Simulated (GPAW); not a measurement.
Consider Na2S (Fm-3m).

```cif
data_structure
_symmetry_space_group_name_H-M 'P 1'
_symmetry_Int_Tables_number 1
_cell_length_a 4.6294
_cell_length_b 4.6294
_cell_length_c 4.6294
_cell_angle_alpha 60.000
_cell_angle_beta 60.000
_cell_angle_gamma 60.000
_cell_volume 70.16
loop_
_atom_site_label
_atom_site_type_symbol
_atom_site_fract_x
_atom_site_fract_y
_atom_site_fract_z
_atom_site_occupancy
S1 S 0.00000 0.00000 0.00000 1
Na2 Na 0.75000 0.75000 0.75000 1
Na3 Na 0.25000 0.25000 0.25000 1
```

Absorber: atom 2, with 4 S at 2.83 Å (tetrahedral, site symmetry -43m). Method: GPAW, PBE, full core hole (charged cell), 12-atom cell with 6.5 Å between holes, 3×3×3 k points, dipole transitions, Gaussian full width 0.9 eV up to 4 eV, rising linearly to 3.5 eV at 25 eV.

The database entry behind the starting cell differs from later determinations by our own check (about 0.15 % long), so it need not match the best structure at ambient conditions.

Q: Predict the near-edge structure at the Na K edge.

Main maxima up to 24 eV above the zero (height): 2.6 eV (1.83), 4.8 eV (2.91), 7.2 eV (1.04), 9.2 eV (0.96), 14.2 eV (1.18) and 18.5 eV (0.97). A K edge sees empty p states on the absorber. The total-energy difference plus the lowest empty eigenvalue puts the zero at 1082.01 eV. One term is added: -12.02 eV, since the hole is spin-paired here and a spin-polarised one costs that much less in the free atom (computed apart). The photon energy is then 1069.99 eV. The tabulated edge of the element is 1070.8 eV. The functional and the charged cell's background leave an error of a few eV in such absolute values.

The Na K spectrum (energy from the lowest empty level; intensity scaled to a mean of 1 over the first 20 eV):

```tsv
E (eV)	intensity
-2.0	0.00
-1.5	0.00
-1.0	0.00
-0.5	0.00
0.0	0.00
0.5	0.02
1.0	0.11
1.5	0.36
2.0	0.98
2.5	1.81
3.0	1.30
3.5	0.85
4.0	1.34
4.5	2.54
5.0	2.70
5.5	1.44
6.0	0.81
6.5	0.86
7.0	1.03
7.5	0.97
8.0	0.78
8.5	0.81
9.0	0.94
9.5	0.92
10.0	0.81
10.5	0.77
11.0	0.82
11.5	0.91
12.0	0.98
12.5	1.03
13.0	1.07
13.5	1.13
14.0	1.17
14.5	1.16
15.0	1.07
15.5	0.93
16.0	0.83
16.5	0.79
17.0	0.81
17.5	0.87
18.0	0.94
18.5	0.97
19.0	0.94
19.5	0.88
20.0	0.81
20.5	0.76
21.0	0.73
21.5	0.69
22.0	0.65
22.5	0.61
23.0	0.59
23.5	0.57
24.0	0.57
24.5	0.57
25.0	0.55
25.5	0.51
26.0	0.46
26.5	0.41
27.0	0.36
27.5	0.33
28.0	0.33
28.5	0.34
29.0	0.36
29.5	0.39
30.0	0.42
30.5	0.44
31.0	0.46
31.5	0.48
32.0	0.49
```

The mesh is coarse (0.32 Å⁻¹ between points), so small maxima may be mesh ripples. The structure is a published determination, not relaxed.

Measured cost of the runs behind these results (GPAW, PBE, Na2S, cutoff 500 eV), all on 2 MPI ranks of Arm Neoverse V2, shared host:

| run | atoms | k-mesh | spectrum's k-mesh | empty bands | core hole | wall time |
| --- | --- | --- | --- | --- | --- | --- |
| SCF | 3 | 7×7×7 | – | – | – | 6.4 s |
| core-level spectrum | 12 | 3×3×3 | 3×3×3 | 169 | FCH | 2.4 min |

[Banner, clock and machine lines of the logs are left out without a mark of their own.]

[Logs are printed without paths, hosts, clocks, repeated set-up lines and the standing remarks that a program may print on its own settings, such as how far it seeks lower states.]

[Hosts, paths, dates, database ids (printed as entryN), source tags and the programs' standing remarks are cut or masked in the printed files.]

[Lists of maxima count a maximum above −3 eV only where it reaches 4 % of the highest in the window and stands out from its surroundings by 2 % of it (1.5 % where it reaches 55 %); shoulders and weaker maxima are passed over, and of the rest the first, up to two pre-edge ones and the few strongest are named.]
